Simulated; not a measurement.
# Cost against accuracy in the optics of ZnH2S2 (model structure)

Aim: to see which settings the spectrum of ZnH2S2 (model structure) depends on, and what each costs. The structure is a model built here, which may or may not match a known phase.

Calculated with an electronic-structure code; DFT, PBE, plane-wave PAW, default files, scalar-relativistic, independent-particle optical response without local fields.

**1. Starting point**

The cell holds 5 atoms: 1 Zn, 2 S and 2 H. Its edges and angles: a = 3.959 Å, b = 3.959 Å, c = 33.698 Å, α = 90.0°, β = 90.0°, γ = 120.0°. All O replaced by S in a single layer of ZnH2O2. Vacuum lies along c. The height across the vacuum is the one that the program set for its solve, not the one typed.

**2. Relaxation**

The structure was built or cut out here, so it is relaxed before any spectrum is computed.

This step: DFT, PBE, plane-wave PAW, default files, scalar-relativistic, relaxation.

input.yaml

```yaml
crystal:
  lattice:
    - [3.95894339, 0.0, 0.0]
    - [-1.97947169, 3.42854555, 0.0]
    - [0.0, 0.0, 20.0492705]
  atoms:
    - { symbol: Zn, position: [0.33333333, 0.66666667, 0.5] }
    - { symbol: S, position: [0.0, 0.0, 0.56391922] }
    - { symbol: S, position: [0.66666667, 0.33333333, 0.43608078] }
    - { symbol: H, position: [0.0, 0.0, 0.62341655] }
    - { symbol: H, position: [0.66666667, 0.33333333, 0.37658345] }
  periodic: [true, true, false]
kpoints:
  mp_grid: { grid: [8, 8, 1] }
scf:
  occupations: { method: fermi_dirac, width: 0.05 }
hamiltonian:
  xc: pbe
  pseudopotentials: { kind: paw }
output:
  forces: true
  stress: true
relax:
  f_tol: 0.02
  max_steps: 50
  cell: {}
```

Command:

```sh
dft run input.yaml --threads 4 --pin off --max-ram 8192MiB --backend cpu --events-out ev --progress --plain --runs-dir out
```

Numbers of over 12 decimals in the logs are rounded to 6 here.

What it wrote:

```text
[...]
cell:  # Å, volume = 443.8277 Å³
    - [3.899798, -2.8436240413761324e-9, 0]
    - [-1.949899, 3.377324, 0]
    - [0, 0, 33.697647]
  atoms:
    - { symbol: Zn, position: [0.333333, 0.666667, 0.297488] }
    - { symbol: S, position: [-1.6283270905137166e-17, -4.625929262378313e-17, 0.333027] }
    - { symbol: S, position: [0.666667, 0.333333, 0.261949] }
    - { symbol: H, position: [-1.6283270905137162e-17, -4.625929262378313e-17, 0.373233] }
    - { symbol: H, position: [0.666667, 0.333333, 0.221743] }
[key lines of the parts left out:]
SCF converged after 7 iterations
Free energy (F): -5156.142548 eV
Fermi energy:    -3.189213 eV
P = ½ c Tr σ = -0.0162 N/m
```

Run time: 7.8 s. Hardware: 4 threads of AMD EPYC 7R43, shared host; peak memory 0.79 GiB.

With the open boundary the program solves in a cell lengthened to 33.7 Å along the normal; volumes below are of that cell.

Relaxation path:

| step | energy less that of the first step (eV) | largest force component (eV/Å) | volume (Å³) |
| --- | --- | --- | --- |
| 1 | 0.0000 | 6.6973 | 457.39 |
| 2 | -0.6503 | 2.4320 | 460.02 |
| 3 | -0.9076 | 0.7236 | 446.73 |
| 4 | -0.9232 | 0.1812 | 444.68 |
| 5 | -0.9244 | 0.0032 | 443.83 |
| 6* | -0.9231 | 0.0024 | 443.83 |

Relaxation steps marked * repeat the geometry before them on a plane-wave basis chosen anew for their cell, so energy and pressure can jump there.

The run keeps the 12 symmetry operations that it works with, so distortions that break them were not tested.

| cell as run | before | after | change |
| --- | --- | --- | --- |
| a (Å) | 3.959 | 3.900 | -1.5 % |
| b (Å) | 3.959 | 3.900 | -1.5 % |

The atoms that moved most (Å, along periodic axes as changes of fractional coordinates times the final cell, across vacuum about the mean position):

| atom | dx | dy | dz | length |
| --- | --- | --- | --- | --- |
| S2 | 0.000 | 0.000 | -0.084 | 0.084 |
| S3 | 0.000 | 0.000 | 0.084 | 0.084 |
| H4 | 0.000 | 0.000 | 0.078 | 0.078 |
| H5 | 0.000 | 0.000 | -0.078 | 0.078 |

Final coordinates:

```cif
data_structure
_symmetry_space_group_name_H-M 'P 1'
_symmetry_Int_Tables_number 1
_cell_length_a 3.8998
_cell_length_b 3.8998
_cell_length_c 33.6976
_cell_angle_alpha 90.000
_cell_angle_beta 90.000
_cell_angle_gamma 120.000
_cell_volume 443.83
loop_
_atom_site_label
_atom_site_type_symbol
_atom_site_fract_x
_atom_site_fract_y
_atom_site_fract_z
_atom_site_occupancy
Zn1 Zn 0.33333 0.66667 0.29749 1
S2 S 0.00000 0.00000 0.33303 1
S3 S 0.66667 0.33333 0.26195 1
H4 H 0.00000 0.00000 0.37323 1
H5 H 0.66667 0.33333 0.22174 1
```

The relaxation ends with a largest force component of 0.0024 eV/Å.

**3. Spectrum**

The spectrum is a sum over vertical transitions between filled and empty bands at the fixed density, so many empty bands are needed.

This step: DFT, PBE, plane-wave PAW, default files, scalar-relativistic, independent-particle optical response without local fields.

input.yaml

```yaml
crystal:
  lattice:
    - [3.8997978137, -2.8e-09, 0.0]
    - [-1.9498989044, 3.3773239777, 0.0]
    - [0.0, 0.0, 20.1]
  atoms:
    - { symbol: Zn, position: [0.3333333333, 0.6666666667, 0.5] }
    - { symbol: S, position: [0.0, 0.0, 0.5595810355] }
    - { symbol: S, position: [0.6666666667, 0.3333333333, 0.4404189645] }
    - { symbol: H, position: [0.0, 0.0, 0.6269864253] }
    - { symbol: H, position: [0.6666666667, 0.3333333333, 0.3730135747] }
kpoints:
  mp_grid: { grid: [8, 8, 1] }
scf:
  occupations: { method: fixed }
hamiltonian:
  xc: pbe
  pseudopotentials: { kind: paw }
output:
  optics:
    e_range: [0, 20]
    de: 0.05
    sigma: 0.05
    nscf_kmesh: { grid: [12, 12, 1] }
    bands: { spectra_wanted_up_to: 20 }
```

What it wrote:

```text
[...]
Crystal: 5 atoms, lattice volume = 264.735 Å³
Basis set: ecut = 420 eV, 5227 PW (Γ)
Bands: 18, of which v1, the nominal top of the filled ones, is band 13 counted from 1 (12 counted from 0)
[...]
k-points: 10 of 64
[...]
SCF 1 converged in 10 iterations: F = -5156.142775 eV  dr2 = 5.91e-13
[...]
SCF converged after 10 iterations
Free energy (F): -5156.142775 eV
[...]
Fermi energy:    -2.170472 eV
[...]
(head of the table of spectra)
# eps_inf(xx yy zz) = 2.274386 2.274386 2.132508
# eps_inf_bands = all
# eps_inf_summed_bands(xx yy zz) = 2.261331 2.261331 2.120557
# eps_inf_completed(xx yy zz) = 2.274386 2.274386 2.132508
# k_sum = mesh_cells
# eps2_relative_error = 0.0005
# eps_inf_relative_error = 0.0041
# f_sum_n_eff(xx yy zz) = 14.988555 14.988555 15.450808 of n_electrons = 26.000000
# f_sum_n_eff_momentum_only(xx yy zz) = 17.941266 17.941266 18.427178
# n_bands = 96
# n_bands_set_by = photon_energy
# valid_up_to_ev = 26.336962
# evaluated_top_ev = 41.750000
# all_electron_strengths = true
# band_completion = completed
# lanczos_steps = 6
# wanted_up_to_ev = 20.000000
# change_inside_cells = 0.0003 (estimated)
```

Run time: 18 s. Hardware: 4 threads; peak memory 1.4 GiB; 68 s of CPU time.

Read-outs, printed or worked out from the files:

* static polarisability along x: 2.038 Å
* onset (0.5 % absorbance, or the direct gap if higher): 2.866 eV
* strongest absorbance peak: 5.300 eV
* peak absorbance: 26.55 %
* least direct gap on the mesh: 2.866 eV
* bands summed: 96
* spectra valid up to: 26.34 eV
* program's estimate of the k-sum error in Im epsilon: 0.05 %
* electrons in the f-sum: 14.99

The absorbance of the free sheet, E ∥ x or y has structure finer than the step of the table below, so its rows give means over 0.5 eV, whole bins alone (the curve runs from 0 to 20 eV). Peaks (eV: height): 5.30: 26.6, 6.60: 16.3, 10.80: 9.33, 13.50: 9.86.

Absorbance of the free sheet, E ∥ x or y against photon energy; means over each step:

photon energy (eV), absorbance of the free sheet, E ∥ x or y (%) and a bar:
```
      2.5        0.0 
      3.0        1.5 ###
      3.5        2.1 #####
      4.0        3.6 ########
      4.5        6.2 ##############
      5.0        9.4 #####################
      5.5       13.7 ##############################
      6.0        7.1 ################
      6.5       11.4 #########################
      7.0       11.9 ##########################
      7.5        8.9 ####################
      8.0       10.3 ######################
      8.5        9.7 #####################
      9.0        8.4 ##################
      9.5        8.8 ###################
     10.0        9.0 ####################
     10.5        7.1 ################
     11.0        6.7 ###############
     11.5        5.4 ############
     12.0        6.3 ##############
     12.5        6.7 ###############
     13.0        7.0 ###############
     13.5        7.4 ################
     14.0        4.2 #########
     14.5        3.2 #######
     15.0        3.2 #######
     15.5        3.2 #######
     16.0        2.9 ######
     16.5        3.5 ########
     17.0        3.3 #######
     17.5        2.6 ######
     18.0        2.4 #####
     18.5        2.4 #####
     19.0        2.1 ####
     19.5        2.2 #####
```

**4. Line width, 0.2 eV**

The broadening is typed; it stands in for lifetimes and for the finite mesh, and it sets peak heights.

input.yaml, as its differences from that of step 3:

```diff
@@ -22,3 +22,3 @@
     de: 0.05
-    sigma: 0.05
+    sigma: 0.2
     nscf_kmesh: { grid: [12, 12, 1] }
```

What it wrote:

```text
[...]
Crystal: 5 atoms, lattice volume = 264.735 Å³
Basis set: ecut = 420 eV, 5227 PW (Γ)
Bands: 18, of which v1, the nominal top of the filled ones, is band 13 counted from 1 (12 counted from 0)
[...]
k-points: 10 of 64
[...]
SCF 1 converged in 10 iterations: F = -5156.142775 eV  dr2 = 5.91e-13
[...]
SCF converged after 10 iterations
Free energy (F): -5156.142775 eV
[...]
Fermi energy:    -2.170472 eV
[...]
(head of the table of spectra)
# eps_inf(xx yy zz) = 2.275169 2.275169 2.132936
# eps_inf_bands = all
# eps_inf_summed_bands(xx yy zz) = 2.262400 2.262400 2.121192
# eps_inf_completed(xx yy zz) = 2.275169 2.275169 2.132936
# k_sum = mesh_cells
# eps2_relative_error = 0.0007
# eps_inf_relative_error = 0.0041
# f_sum_n_eff(xx yy zz) = 15.050942 15.050942 15.498255 of n_electrons = 26.000000
# f_sum_n_eff_momentum_only(xx yy zz) = 18.000826 18.000826 18.471339
# n_bands = 99
# n_bands_set_by = photon_energy
# valid_up_to_ev = 26.621226
# evaluated_top_ev = 43.200000
# all_electron_strengths = true
# band_completion = completed
# lanczos_steps = 6
# wanted_up_to_ev = 20.000000
# change_inside_cells = 0.0003 (estimated)
```

The job ended after 18 s (4 threads; peak memory 1.3 GiB; 68 s of CPU time).

Read-outs, printed or worked out from the files:

```
static polarisability along x                       : 2.040 Å
strongest absorbance peak                           : 5.311 eV
peak absorbance                                     : 16.79 %
bands summed                                        : 99
spectra valid up to                                 : 26.62 eV
program's estimate of the k-sum error in Im epsilon : 0.07 %
electrons in the f-sum                              : 15.05
```

The absorbance of the free sheet has structure finer than the step of the table below, so its rows give means over 1 eV, whole bins alone (the curve runs from 0 to 20 eV). Peaks (eV: height): base run 5.3: 26.6, 6.6: 16.3, 10.8: 9.33, 13.5: 9.86; line width, 0.2 eV 5.3: 16.8, 6.7: 13.6, 13.4: 7.90.

The runs together. Absorbance of the free sheet against photon energy; means over each step:

| photon energy (eV) | base run (%) | line width, 0.2 eV (%) |
| --- | --- | --- |
| 2 | 0 | 3.3e-4 |
| 3 | 1.28 | 1.26 |
| 4 | 3.67 | 3.76 |
| 5 | 10.8 | 10.7 |
| 6 | 8.19 | 8.73 |
| 7 | 11.8 | 11.6 |
| 8 | 9.81 | 9.80 |
| 9 | 8.67 | 8.72 |
| 10 | 8.68 | 8.63 |
| 11 | 6.26 | 6.36 |
| 12 | 6.19 | 6.19 |
| 13 | 7.21 | 7.15 |
| 14 | 4.65 | 4.71 |
| 15 | 3.24 | 3.23 |
| 16 | 2.93 | 2.99 |
| 17 | 3.34 | 3.28 |
| 18 | 2.40 | 2.41 |
| 19 | 2.22 | 2.20 |

The static polarisability stays at 2.04 Å, the least direct gap stays at 2.87 eV, the onset stays at 2.87 eV and the strongest peak goes from 5.30 to 5.31 eV, at about the same cost.

**5. Biaxial strain, x +4.0 %, y +4.0 %**

Deforming the cell changes overlaps and with them gaps and oscillator strengths.

input.yaml, as its differences from that of step 4:

```diff
@@ -2,4 +2,4 @@
   lattice:
-    - [3.8997978137, -2.8e-09, 0.0]
-    - [-1.9498989044, 3.3773239777, 0.0]
+    - [4.0557897262, -3.0e-09, 0.0]
+    - [-2.0278948605, 3.5124169368, 0.0]
     - [0.0, 0.0, 20.1]
@@ -22,3 +22,3 @@
     de: 0.05
-    sigma: 0.2
+    sigma: 0.05
     nscf_kmesh: { grid: [12, 12, 1] }
```

What it wrote:

```text
[...]
Crystal: 5 atoms, lattice volume = 286.337 Å³
Basis set: ecut = 420 eV, 5575 PW (Γ)
Bands: 18, of which v1, the nominal top of the filled ones, is band 13 counted from 1 (12 counted from 0)
[...]
k-points: 10 of 64
[...]
SCF 1 converged in 10 iterations: F = -5156.063507 eV  dr2 = 9.51e-13
[...]
SCF converged after 10 iterations
Free energy (F): -5156.063507 eV
[...]
Fermi energy:    -2.577000 eV
[...]
(head of the table of spectra)
# eps_inf(xx yy zz) = 2.292654 2.292654 2.059361
# eps_inf_bands = all
# eps_inf_summed_bands(xx yy zz) = 2.280369 2.280369 2.048110
# eps_inf_completed(xx yy zz) = 2.292654 2.292654 2.059361
# k_sum = mesh_cells
# eps2_relative_error = 0.0005
# eps_inf_relative_error = 0.0041
# f_sum_n_eff(xx yy zz) = 14.936196 14.936196 15.403093 of n_electrons = 26.000000
# f_sum_n_eff_momentum_only(xx yy zz) = 17.928929 17.928929 18.420426
# n_bands = 100
# n_bands_set_by = photon_energy
# valid_up_to_ev = 26.653281
# evaluated_top_ev = 41.150000
# all_electron_strengths = true
# band_completion = completed
# lanczos_steps = 6
# wanted_up_to_ev = 20.000000
# change_inside_cells = 0.0002 (estimated)
```

It took 20 s on 4 threads; peak memory 1.4 GiB; 77 s of CPU time.

This step gave:

| Property | Result |
| --- | --- |
| static polarisability along x | 2.068 Å |
| onset (0.5 % absorbance, or the direct gap if higher) | 2.659 eV |
| strongest absorbance peak | 4.994 eV |
| peak absorbance | 23.30 % |
| least direct gap on the mesh | 2.659 eV |
| bands summed | 100 |
| spectra valid up to | 26.65 eV |
| program's estimate of the k-sum error in Im epsilon | 0.05 % |
| electrons in the f-sum | 14.94 |

The atoms keep their fractional positions in the strained cell; they aren't relaxed.

The absorbance of the free sheet has structure finer than the step of the table below, so its rows give means over 0.5 eV, whole bins alone (the curve runs from 0 to 20 eV). Peaks (eV: height): base run 5.30: 26.6, 6.60: 16.3, 10.80: 9.33, 13.50: 9.86; biaxial strain, x +4.0 %, y +4.0 % 5.00: 23.2, 6.55: 12.8, 9.65: 10.1, 13.20: 8.91.

The runs together. Absorbance of the free sheet against photon energy; means over each step:

| photon energy (eV) | base run (%) | biaxial strain, x +4.0 %, y +4.0 % (%) |
| --- | --- | --- |
| 2.0 | 0 | 0 |
| 2.5 | 6.3e-5 | 0.555 |
| 3.0 | 1.48 | 2.63 |
| 3.5 | 2.06 | 2.18 |
| 4.0 | 3.62 | 3.51 |
| 4.5 | 6.17 | 8.35 |
| 5.0 | 9.42 | 14.8 |
| 5.5 | 13.7 | 8.23 |
| 6.0 | 7.15 | 5.01 |
| 6.5 | 11.4 | 9.06 |
| 7.0 | 11.9 | 10.5 |
| 7.5 | 8.93 | 8.49 |
| 8.0 | 10.3 | 9.00 |
| 8.5 | 9.70 | 8.85 |
| 9.0 | 8.37 | 7.11 |
| 9.5 | 8.79 | 7.67 |
| 10.0 | 8.99 | 6.61 |
| 10.5 | 7.15 | 6.97 |
| 11.0 | 6.74 | 5.02 |
| 11.5 | 5.40 | 6.00 |
| 12.0 | 6.27 | 5.78 |
| 12.5 | 6.72 | 7.06 |
| 13.0 | 6.95 | 6.96 |
| 13.5 | 7.40 | 5.45 |
| 14.0 | 4.23 | 3.38 |
| 14.5 | 3.21 | 3.18 |
| 15.0 | 3.21 | 3.33 |
| 15.5 | 3.21 | 3.09 |
| 16.0 | 2.85 | 3.78 |
| 16.5 | 3.47 | 3.35 |
| 17.0 | 3.33 | 2.45 |
| 17.5 | 2.56 | 2.62 |
| 18.0 | 2.41 | 2.37 |
| 18.5 | 2.37 | 2.11 |
| 19.0 | 2.05 | 2.13 |
| 19.5 | 2.20 | 1.80 |

The static polarisability goes from 2.04 to 2.07 Å, the least direct gap goes from 2.87 to 2.66 eV, the onset goes from 2.87 to 2.66 eV and the strongest peak goes from 5.30 to 4.99 eV, at about the same cost.

**6. Runs side by side**

Times are for 4 threads of AMD EPYC 7R43, shared host. The runs compared:

| no. | run | onset (0.5 % absorbance, or the direct gap if higher) (eV) | strongest absorbance peak (eV) | static polarisability along x (Å) | time | memory (GiB) |
| --- | --- | --- | --- | --- | --- | --- |
| 1 | spectrum | 2.866 | 5.300 | 2.038 | 18 s | 1.4 |
| 2 | line width, 0.2 eV | 2.866 | 5.311 | 2.040 | 18 s | 1.3 |
| 3 | biaxial strain, x +4.0 %, y +4.0 % | 2.659 | 4.994 | 2.068 | 20 s | 1.4 |

**7. Summary of results**

| Item | Value |
| --- | --- |
| static polarisability along x | 2.04 Å |
| onset (0.5 % absorbance, or the direct gap if higher) | 2.87 eV |
| strongest absorbance peak | 5.30 eV |
| peak absorbance | 26.6 % |

In words: The static polarisability moves most in “biaxial strain, x +4.0 %, y +4.0 %” (+1 %). It changes by under 1 % in “line width, 0.2 eV”. In the base run the highest peak of the absorbance is 26.6 % of normally incident light, at 5.30 eV (E ∥ x, up to 20 eV). Across the runs of step 6 the onset (0.5 % absorbance, or the direct gap if higher) runs from 2.66 eV (biaxial strain, x +4.0 %, y +4.0 %) to 2.87 eV (spectrum). Excitons and phonon-assisted transitions are missing, and so are local fields; PBE gaps are as a rule too small, which pulls the onset down and the polarisability up. In the base run ε includes the program's bounded estimate of what the bands above those summed add. In the base run the cell is 20.1 Å high, and the in-plane polarisability is (ε − 1) times that height over 4π; a run in another cell uses its own height.

[Logs are printed without paths, hosts, clocks, repeated set-up lines and the standing remarks that a program may print on its own settings, such as how far it seeks lower states.]

[Hosts, paths, dates, database ids (printed as entryN), source tags and the programs' standing remarks are cut or masked in the printed files.]
